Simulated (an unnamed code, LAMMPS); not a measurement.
**Glassy 85GeO2-15Li2O (mol %) (78 atoms): cheaper and dearer calculations compared**

Aim: see how far forces, energy, pressure and gap of glassy 85GeO2-15Li2O (mol %) (78 atoms) move when the settings change, and what each change costs. A setting counts as converged where the r.m.s. difference of forces stays under 1 % of the r.m.s. force.

Calculated with the unnamed code; Kohn-Sham DFT, PBE, PAW (set soft_2), plane waves.

This is a report of a sequence of runs, with most program output left out.

### 1. Set-up

The cell holds 78 atoms: 22 Ge, 8 Li and 48 O. Its edges and angles: a = 10.395 Å, b = 10.395 Å, c = 10.395 Å, α = 90.0°, β = 90.0°, γ = 90.0°. 78 atoms (22 Ge, 8 Li, 48 O) placed at random at 3.6 g/cm³, melted at 4000 K for 10 ps at fixed volume with the Morse and Coulomb pair potential with partial charges (Pedone, Malavasi, Menziani, Cormack and Segre, J. Phys. Chem. B 110, 11780 (2006)). Quenched from 4000 K to 300 K at 30 K/ps and fixed volume, held 10 ps at zero pressure.

Limits known from the start: The quench rate of 30 K/ps is many orders above laboratory rates, so the cell is likely richer in defects and strain than a real sample. The network of bonds at the start is that of the classical potential that made the cell, and needn't be the one that DFT or experiment would give. Only the Γ point is sampled in the main run, in a cell whose shortest periodic width is 10 Å.

### 2. Making the structure

A classical potential supplies the starting structure, since it reaches far longer times than DFT.

This step: classical MD, Morse and Coulomb pair potential with partial charges (Pedone, Malavasi, Menziani, Cormack and Segre, J. Phys. Chem. B 110, 11780 (2006)) (LAMMPS 22 Jul 2025 - Update 4).

Contents of in.lmp:

```
# melt-quench of Ge22Li8O48
units metal
atom_style charge
boundary p p p
region box block 0 10.3772 0 10.3772 0 10.3772
create_box 3 box
mass 1 72.6300   # Ge
mass 2 6.9400   # Li
mass 3 15.9990   # O
create_atoms 1 random 22 619084 NULL overlap 1.5 maxtry 2000
create_atoms 2 random 8 619091 NULL overlap 1.5 maxtry 2000
create_atoms 3 random 48 619098 NULL overlap 1.5 maxtry 2000
pair_style hybrid/overlay pedone 5.5 coul/long 8.0
pair_coeff * * coul/long
pair_coeff 1 3 pedone 0.158118 2.294230 2.261313 5   # Ge-O
pair_coeff 2 3 pedone 0.001114 3.429506 2.681360 1   # Li-O
pair_coeff 3 3 pedone 0.042395 1.379316 3.618701 22   # O-O
set type 1 charge 2.4
set type 2 charge 0.6
set type 3 charge -1.2
kspace_style pppm 1.0e-4
neigh_modify delay 0 every 1 check yes
thermo_style custom step time temp pe press density
thermo_modify norm yes
timestep 0.002
thermo 100
min_style cg
minimize 1e-4 1e-4 200 2000
reset_timestep 0
velocity all create 4000 619085 mom yes dist gaussian
fix lim all nve/limit 0.05
fix lan all langevin 4000 4000 0.2 619086 zero yes
thermo 500
run 1000 post no
# [... 7 lines left out ...]
fix md all nvt temp 4000 300 0.2
run 61667 post no
unfix md
thermo 1666
fix md all npt temp 300 300 0.2 iso 0 0 2
run 5000 post no
unfix md
write_dump all custom glass.dump id type xs ys zs modify sort id
```

Command:

```bash
$ lmp -in in.lmp -log none -nocite
```

### 3. Plane-wave single point

This run is the reference for what follows, at a cutoff of 420 eV.

Contents of input.yaml:

```yaml
crystal:
  lattice:
    - [10.39453, 0.0, 0.0]
    - [0.0, 10.39453, 0.0]
    - [0.0, 0.0, 10.39453]
  atoms:
    - { symbol: Ge, position: [0.93634, 0.91866, 0.20429] }
    - { symbol: Ge, position: [0.35418, 0.19466, 0.92914] }
    - { symbol: Ge, position: [0.93876, 0.38504, 0.16942] }
    - { symbol: Ge, position: [0.61932, 0.2353, 0.61099] }
    - { symbol: Ge, position: [0.45505, 0.15485, 0.36107] }
    - { symbol: Ge, position: [0.19025, 0.12889, 0.19765] }
    - { symbol: Ge, position: [0.49201, 0.83949, 0.44744] }
    - { symbol: Ge, position: [0.12899, 0.33001, 0.44777] }
[... 66 atom lines left out ...]
    - { symbol: O, position: [0.84821, 0.02454, 0.30662] }
    - { symbol: O, position: [0.97207, 0.28798, 0.02925] }
    - { symbol: O, position: [0.16917, 0.20498, 0.56075] }
    - { symbol: O, position: [0.38273, 0.34848, 0.87606] }
kpoints:
  mp_grid: { grid: [1, 1, 1] }
hamiltonian:
  xc: pbe
scf:
  occupations: { method: fixed }
output:
  forces: true
  stress: true
  populations: intrinsic
  dos:
    method: { smearing: { sigma: 0.1 } }
    de: 0.1
    projected: { site_lists: { Ge: [Ge], Li: [Li], O: [O] } }
  eigenvalues: true
  write_density: true
  write_potential: true
  volumetric_format: npy
  elf: true
```

Command:

```bash
$ dft run input.yaml --threads 4 --pin off --max-ram 8192MiB --backend cpu --events-out ev --progress --plain --runs-dir out
```

Run time: 20 s. Hardware: 4 threads of Arm Neoverse V1, shared host; peak memory 1.5 GiB; 74 s of CPU time.

Numbers from this run:

| Quantity | Value |
| --- | --- |
| free energy | -123362.0391 eV |
| free energy per atom | -1581.5646 eV/atom |
| SCF cycles | 9 |
| pressure | 5.254 GPa |
| r.m.s. force component | 1.105 eV/Å |
| longest force | 3.337 eV/Å |
| Fermi energy | 3.823 eV |
| gap (highest filled to lowest empty level) | 1.46 eV |

The r.m.s. force component of 1.1 eV/Å and the pressure of 5.3 GPa set the scale for the differences below.

### 4. Functional HSE06

HSE06 mixes in a quarter of exact exchange at short range, which counters self-interaction, at a higher cost.

This step: Kohn-Sham DFT, HSE06, PAW (set soft_2), plane waves (unnamed code).

input.yaml, the sections that differ from step 3:

```yaml
hamiltonian:
  xc: hse06
output:
  forces: true
  stress: true
  populations: true
  dos:
    method: { smearing: { sigma: 0.1 } }
    de: 0.1
    projected: { site_lists: { Ge: [Ge], Li: [Li], O: [O] } }
  eigenvalues: true
# crystal, kpoints, scf: as in step 3
```

The job ended after 5.5 min (4 threads; peak memory 3.5 GiB).

The program notes that the exchange threshold is loose for the stress and the SCF threshold is loose for the stress.

Forces differ from the reference by 202 meV/Å r.m.s., 18 % of their size; the pressure by -5.6 GPa and the gap by +1.7 eV. It took 5.5 min and 20 cycles; the reference's time can't be set against it, since the two runs asked for unlike analyses.

Read from the output:

| Property | Result |
| --- | --- |
| free energy | -123375.6593 eV |
| free energy per atom | -1581.7392 eV/atom |
| SCF cycles | 20 |
| pressure | -0.3809 GPa |
| r.m.s. force component | 1.043 eV/Å |
| longest force | 3.534 eV/Å |
| Fermi energy | 2.625 eV |
| gap (highest filled to lowest empty level) | 3.169 eV |
| spilling of the projection | 0.005652 |

Length of the force by element and coordination:

| element | coordination | atoms | mean length of the force (eV/Å) | spread | least | most |
| --- | --- | --- | --- | --- | --- | --- |
| Ge | all | 22 | 2.20 | 0.820 | 0.959 | 3.53 |
| Ge | 4 | 20 | 2.11 | 0.812 | 0.959 | 3.53 |
| Ge | 5 | 1 | 3.24 | 0 | 3.24 | 3.24 |
| Ge | 6 | 1 | 2.81 | 0 | 2.81 | 2.81 |
| Li | all | 8 | 0.652 | 0.271 | 0.188 | 0.979 |
| Li | 2 | 1 | 0.188 | 0 | 0.188 | 0.188 |
| Li | 3 | 2 | 0.691 | 0.288 | 0.403 | 0.979 |
| Li | 4 | 5 | 0.729 | 0.187 | 0.409 | 0.975 |
| O | all | 48 | 1.55 | 0.552 | 0.579 | 2.73 |
| O | 2 | 31 | 1.49 | 0.504 | 0.648 | 2.73 |
| O | 3 | 13 | 1.78 | 0.597 | 1.04 | 2.67 |
| O | 4 | 2 | 1.59 | 0.322 | 1.27 | 1.91 |
| O | 5 | 2 | 0.845 | 0.266 | 0.579 | 1.11 |

Löwdin charges by element and coordination (they lack the spilled electrons, 0.045 e an atom on average):

| element | coordination | atoms | mean charge (e) | spread | least | most |
| --- | --- | --- | --- | --- | --- | --- |
| Ge | all | 22 | 1.70 | 0.0412 | 1.55 | 1.74 |
| Ge | 4 | 20 | 1.71 | 0.0265 | 1.64 | 1.74 |
| Ge | 5 | 1 | 1.67 | 0 | 1.67 | 1.67 |
| Ge | 6 | 1 | 1.55 | 0 | 1.55 | 1.55 |
| Li | all | 8 | 0.807 | 0.0183 | 0.778 | 0.844 |
| Li | 2 | 1 | 0.844 | 0 | 0.844 | 0.844 |
| Li | 3 | 2 | 0.791 | 0.0129 | 0.778 | 0.804 |
| Li | 4 | 5 | 0.806 | 0.01 | 0.791 | 0.821 |
| O | all | 48 | -0.840 | 0.0734 | -1.12 | -0.773 |
| O | 2 | 31 | -0.806 | 0.0143 | -0.841 | -0.773 |
| O | 3 | 13 | -0.864 | 0.0592 | -1.01 | -0.798 |
| O | 4 | 2 | -0.957 | 0.0879 | -1.04 | -0.869 |
| O | 5 | 2 | -1.08 | 0.0356 | -1.12 | -1.05 |

Density of states as counts of states in windows of 1 eV (from the Fermi level), total and the larger projections:

| from (eV) | to (eV) | total | O p | Ge p | Ge s | O s |
| --- | --- | --- | --- | --- | --- | --- |
| -18 | -17 | 4.6 | 0.0 | 0.5 | 0.1 | 3.7 |
| -17 | -16 | 2.6 | 0.0 | 0.2 | 0.0 | 2.2 |
| -16 | -12 | 0.0 | 0.0 | 0.0 | 0.0 | 0.0 |
| -12 | -11 | 2.0 | 1.2 | 0.1 | 0.6 | 0.1 |
| -11 | -10 | 6.7 | 3.9 | 0.2 | 2.1 | 0.3 |
| -10 | -9 | 10.7 | 6.5 | 0.6 | 2.8 | 0.6 |
| -9 | -8 | 9.1 | 5.8 | 0.9 | 1.8 | 0.5 |
| -8 | -7 | 11.6 | 7.6 | 1.5 | 1.7 | 0.6 |
| -7 | -6 | 16.7 | 12.2 | 3.6 | 0.4 | 0.2 |
| -6 | -5 | 25.7 | 19.2 | 5.6 | 0.2 | 0.3 |
| -5 | -4 | 22.7 | 18.4 | 2.6 | 0.3 | 0.9 |
| -4 | -3 | 45.2 | 39.9 | 2.9 | 0.3 | 1.3 |
| -3 | -2 | 59.0 | 55.8 | 1.4 | 0.1 | 0.6 |
| -2 | -1 | 55.8 | 53.8 | 0.7 | 0.1 | 0.3 |
| -1 | 0 | 20.5 | 19.7 | 0.3 | 0.0 | 0.1 |
| 0 | 1 | 2.5 | 2.4 | 0.0 | 0.0 | 0.0 |
| 1 | 3 | 0.0 | 0.0 | 0.0 | 0.0 | 0.0 |
| 3 | 4 | 2.0 | 0.2 | 0.2 | 0.9 | 0.5 |
| 4 | 5 | 2.2 | 0.4 | 0.4 | 0.9 | 0.4 |

With fixed occupations the program's Fermi level is the highest filled level; weight inside the gap is the broadening of levels at its edges.

Between -26 and -18 eV lie 104 more states.

The stored curve holds about 400 of the 620 electrons; the rest, give or take the few that broadening carries across the Fermi level, lie in deeper levels below its range.

The levels nearest the highest filled one (over half full), pooled over k-points and spins:

| level less the highest filled one (eV) | occupation |
| --- | --- |
| -0.578 | 2 |
| -0.401 | 2 |
| -0.295 | 2 |
| -0.058 | 2 |
| -0.0248 | 2 |
| 0 | 2 |
| 3.17 | 0 |
| 4.74 | 0 |
| 5.08 | 0 |
| 5.32 | 0 |
| 5.36 | 0 |
| 5.82 | 0 |

### 5. Accuracy high

The program's preset is set to high. The cutoff stays at 420 eV, so this doesn't test the plane-wave basis.

This step: Kohn-Sham DFT, PBE, PAW (set soft_2), plane waves (unnamed code).

Edit input.yaml of step 4 so:

```diff
@@ -10,3 +10,3 @@
 hamiltonian:
-  xc: hse06
+  xc: pbe
 scf:
@@ -22 +22,2 @@
   eigenvalues: true
+accuracy: high
```

It took 22 s on 4 threads; peak memory 1.6 GiB; 84 s of CPU time.

Forces differ from the reference by 0.015 meV/Å r.m.s., 0.0014 % of their size, well within a tolerance of 1 %.

### 6. K-mesh 2×2×2

Large cells are often run on few k-points; this run checks whether the reference had enough.

input.yaml, the sections that differ from step 5:

```yaml
kpoints:
  mp_grid: { grid: [2, 2, 2] }
output:
  forces: true
  stress: true
  populations: intrinsic
  dos:
    method: { smearing: { sigma: 0.08 } }
    de: 0.1
    projected: { site_lists: { Ge: [Ge], Li: [Li], O: [O] } }
  eigenvalues: true
# crystal, hamiltonian, scf: as in step 5
# accuracy: removed
```

Wall time 2.8 min (4 threads); peak memory 5.4 GiB; 11 min of CPU time.

The program notes that it cut back its work space to fit the memory limit.

Forces differ from the reference by 10 meV/Å r.m.s., 0.94 % of their size, within a tolerance of 1 %; the energy by -2.7 meV/atom and the pressure by +0.032 GPa. It took 2.8 min and 9 cycles; the reference's time can't be set against it, since the two runs asked for unlike analyses.

### 7. Cutoff 600 eV

A higher cutoff tests whether the basis of the reference is converged. It goes from 420 to 600 eV.

input.yaml, the sections that differ from step 6:

```yaml
kpoints:
  mp_grid: { grid: [1, 1, 1] }
output:
  forces: true
  stress: true
  populations: true
  dos:
    method: { smearing: { sigma: 0.15 } }
    de: 0.1
    projected: { site_lists: { Ge: [Ge], Li: [Li], O: [O] } }
  eigenvalues: true
basis:
  ecutwfc: "600 eV"
# crystal, hamiltonian, scf: as in step 6
```

It took 28 s on 4 threads; peak memory 2.4 GiB; 1.8 min of CPU time.

Forces differ from the reference by 1.7 meV/Å r.m.s., 0.16 % of their size, well within a tolerance of 1 %; the energy by -4.6 meV/atom and the pressure by -0.028 GPa. It took 28 s and 9 cycles; the reference's time can't be set against it, since the two runs asked for unlike analyses.

### 8. Functional BLYP

BLYP pairs Becke exchange with LYP correlation, a common choice for molecules and liquids; it tends to underbind solids.

This step: Kohn-Sham DFT, BLYP, PAW (set soft_2), plane waves (unnamed code).

input.yaml, the sections that differ from step 7:

```yaml
hamiltonian:
  xc: blyp
output:
  forces: true
  stress: true
  populations: intrinsic
  dos:
    method: { smearing: { sigma: 0.1 } }
    de: 0.1
    projected: { site_lists: { Ge: [Ge], Li: [Li], O: [O] } }
  eigenvalues: true
# crystal, kpoints, scf: as in step 7
# basis: removed
```

The job ended after 19 s (4 threads; peak memory 1.5 GiB).

Forces differ from the reference by 57 meV/Å r.m.s., 5.2 % of their size; the pressure by +2.3 GPa and the gap by -0.018 eV.

(Continued in part 2 of 3.)

[Logs are printed without paths, hosts, clocks, repeated set-up lines and the standing remarks that a program may print on its own settings, such as how far it seeks lower states.]

[Hosts, paths, dates, database ids (printed as entryN), source tags and the programs' standing remarks are cut or masked in the printed files.]
